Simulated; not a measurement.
# Sharvin conductance of Sr (Fm-3m), part 2 of 2

Wanted: the ballistic conductance of Sr (Fm-3m) along low-index directions, as a figure of merit for narrow wires.

unnamed code; plane-wave DFT, PBE, PAW files; ballistic transport by layer matching (Landauer), zero bias.

So far, lead conductance per cell (G₀): step 3 (current along the normal of (100)) 0.802.

## 7. Transmission mesh of span 20 Å

This rung of the mesh ladder takes 6×6 points.

This step: plane-wave DFT, PBE, PAW files; ballistic transport by layer matching (Landauer), zero bias.

Input file input.yaml:

```yaml
crystal:
  lattice:
    - [4.2963808025, 0.0, 0.0]
    - [-2.1481904012, 3.7207749193, 0.0]
    - [2.1481904012, -1.2402583064, 3.5079802356]
  atoms:
    - { symbol: Sr, position: [0.0, 0.0, 0.0] }
hamiltonian:
  xc: pbe
scf:
  occupations: { method: fermi_dirac, width: 0.1 }
kpoints:
  mp_grid: { grid: [11, 11, 11] }
output:
  transmission: { leads: [[0, 0]], kmesh: [6, 6], e_range: [-0.27, 0.27], de: 0.036 }
```

On the command line:

```bash
> dft run input.yaml --threads 4 --pin off --max-ram 15360MiB --backend cpu --events-out ev --progress --plain --runs-dir out
```

It took 36 s on 4 threads of Arm Neoverse V1, shared host; peak memory 0.76 GiB.

The run finished with changed settings (output.transmission.kmesh = [6, 6]); it serves as a test.

## 8. Transmission mesh of span 40 Å

This rung of the mesh ladder takes 12×12 points.

input.yaml, the sections that differ from step 7:

```yaml
output:
  transmission:
    leads: [[0, 0]]
    kmesh: [12, 12]
    e_range: [-0.27, 0.27]
    de: 0.036
# crystal, hamiltonian, scf, kpoints: as in step 7
```

The job ended after 68 s (4 threads; peak memory 0.72 GiB; 3.2 min of CPU time).

The run finished with changed settings (output.transmission.kmesh = [12, 12]); it serves as a test.

## 9. Transmission mesh of span 130 Å: output.transmission.kmesh = [38, 38]

This rung of the mesh ladder takes 38×38 points.

input.yaml: that of step 8 with these lines changed.

```diff
@@ -16,3 +16,3 @@
     leads: [[0, 0]]
-    kmesh: [12, 12]
+    kmesh: [38, 38]
     e_range: [-0.27, 0.27]
```

Elapsed: 9.1 min, on 4 threads; peak memory 6.8 GiB; 27 min of CPU time.

Numbers from this step:

```yaml
ballistic_conductance_of_the_lead: 3.02e14 S/m²
estimated_errors_of_the_lead_s_conductance: 0, 1.6, 0 % (band edges, k-mesh, distance from neutral)
lead_conductance_per_cell: 0.6232 G₀
```

Per spin. The open channels, zone mean, lead by energy, zero at the Fermi level:

| energy (eV) | open channels, zone mean, lead |
| --- | --- |
| -0.270 | 0.648 |
| -0.234 | 0.632 |
| -0.198 | 0.598 |
| -0.162 | 0.569 |
| -0.126 | 0.536 |
| -0.090 | 0.507 |
| -0.054 | 0.461 |
| -0.018 | 0.424 |
| 0.018 | 0.798 |
| 0.054 | 0.751 |
| 0.090 | 0.767 |
| 0.126 | 0.801 |
| 0.162 | 0.867 |
| 0.198 | 0.938 |
| 0.234 | 0.963 |
| 0.270 | 1.02 |

Open channels over k1 and k2. At -0.0180 eV from the Fermi level (the log's summary may quote the solved energy on the other side of it).

Values, 12 rows by 16 columns, each cell a mean:
```
0.00 0.02 0.63 1.00 1.00 1.00 0.70 0.24 0.02 0.00 0.00 0.27 0.90 0.47 0.00 0.00
0.29 0.74 1.00 0.98 0.89 0.89 0.89 0.94 0.85 0.50 0.27 0.11 0.43 1.14 0.20 0.11
1.00 1.00 0.98 0.28 0.00 0.00 0.00 0.09 0.39 0.81 1.00 1.00 1.00 0.84 0.61 0.98
0.91 1.00 0.95 0.00 0.00 0.00 0.00 0.00 0.00 0.05 0.60 1.00 1.00 0.47 0.00 0.27
0.29 0.93 0.95 0.00 0.00 0.00 0.00 0.00 0.00 0.00 0.01 0.37 0.94 0.85 0.00 0.00
0.00 0.47 0.98 0.23 0.00 0.00 0.00 0.00 0.00 0.00 0.00 0.00 0.27 0.98 0.43 0.00
0.00 0.00 0.74 0.87 0.10 0.00 0.00 0.00 0.00 0.00 0.00 0.00 0.00 0.66 0.92 0.13
0.04 0.00 0.30 1.00 0.90 0.26 0.00 0.00 0.00 0.00 0.00 0.00 0.00 0.53 1.00 0.89
0.83 0.19 0.05 1.00 1.00 0.98 0.49 0.02 0.00 0.00 0.00 0.00 0.00 0.53 1.00 1.00
0.79 0.74 1.06 1.03 0.79 0.81 1.00 0.87 0.48 0.21 0.21 0.21 0.33 0.91 1.00 1.00
0.00 0.00 0.32 0.88 0.06 0.01 0.11 0.37 0.78 1.00 1.00 1.00 1.00 1.00 0.74 0.16
0.00 0.00 0.05 1.00 0.84 0.17 0.00 0.00 0.01 0.15 0.67 1.00 1.00 0.77 0.02 0.00
```
Columns: k1 (b1) from -0.5 to 0.474; rows upwards: k2 (b2) from -0.5 to 0.474.

K parallel (0, 0); listed up to 1.5 Å⁻¹. The Im kz of the slowest decaying states by energy, zero at the Fermi level:

| energy (eV) | decay 1 (Å⁻¹) | decay 2 (Å⁻¹) | decay 3 (Å⁻¹) | decay 4 (Å⁻¹) |
| --- | --- | --- | --- | --- |
| -0.270 | 0.115 | 0.684 | 0.788 | 0.880 |
| -0.234 | 0.110 | 0.678 | 0.784 | 0.874 |
| -0.198 | 0.105 | 0.673 | 0.779 | 0.869 |
| -0.162 | 0.0982 | 0.667 | 0.774 | 0.863 |
| -0.126 | 0.0903 | 0.662 | 0.769 | 0.857 |
| -0.090 | 0.0807 | 0.657 | 0.764 | 0.851 |
| -0.054 | 0.0685 | 0.651 | 0.759 | 0.845 |
| -0.018 | 0.0520 | 0.646 | 0.754 | 0.840 |
| 0.018 | 0.0232 | 0.640 | 0.749 | 0.833 |
| 0.054 | 0.635 | 0.744 | 0.827 | 1.04 |
| 0.090 | 0.630 | 0.739 | 0.821 | 1.04 |
| 0.126 | 0.625 | 0.734 | 0.815 | 1.03 |
| 0.162 | 0.620 | 0.729 | 0.809 | 1.03 |
| 0.198 | 0.614 | 0.723 | 0.803 | 1.03 |
| 0.234 | 0.610 | 0.718 | 0.796 | 1.02 |
| 0.270 | 0.605 | 0.713 | 0.790 | 1.02 |

## 10. Conductance against the mesh

This step: plane-wave DFT, PBE, PAW files; ballistic transport by layer matching (Landauer), zero bias; conductance against the mesh across the current.

Table of ballistic conductance of the lead by span of the mesh:

| span of the mesh (Å) | ballistic conductance of the lead (S/m²) |
| --- | --- |
| 20.0 | 3.4e14 |
| 40.0 | 3.1e14 |
| 70.0 | 3.1e14 |
| 130.0 | 3.0e14 |

## 11. Summary of results

```json
{"Sharvin conductance along the normal of (100)": "3.4e14 S/m²", "Sharvin conductance along the normal of (110)": "2.9e14 S/m²", "Sharvin conductance along the normal of (111)": "3.1e14 S/m²", "DOS at the Fermi level per atom": "1.85 states/eV an atom", "r.m.s. Fermi speed": "2.8e5 m/s", "resistivity × relaxation time": "7.5e-21 Ω m s"}
```

What this shows: Sr (Fm-3m) conducts ballistically at 0.29 to 0.34×10¹⁵ S/m², below copper's free-electron value, G0 k_F²/4π = 1.14×10¹⁵ S/m² for k_F = 1.36 Å⁻¹. The mean over these directions is 0.31×10¹⁵ S/m²; for a spherical Fermi surface 3/(4 G/A) would give ρλ = 24×10⁻¹⁶ Ω m², and narrow wires want a small ρλ. The best direction conducts 14 % more than the worst; with an error estimate of up to 10 % on each value, that isn't resolved. This Fermi surface has several sheets, so the spherical formula is a guide alone. With the measured resistivity, 13.5 µΩ cm at 300 K (CRC Handbook of Chemistry and Physics, 84th ed., 2003, Electrical Resistivity of Pure Metals), ρτ gives a relaxation time of 55 fs and a mean free path near 15 nm. A ballistic conductance counts channels; it says nothing of how often electrons scatter. Among the rungs at advised settings, the program's error estimates for the conductances, leads' steps apart, run from 6.7 to 10 %.

[Logs are printed without paths, hosts, clocks, repeated set-up lines and the standing remarks that a program may print on its own settings, such as how far it seeks lower states.]

[Hosts, paths, dates, database ids (printed as entryN), source tags and the programs' standing remarks are cut or masked in the printed files.]
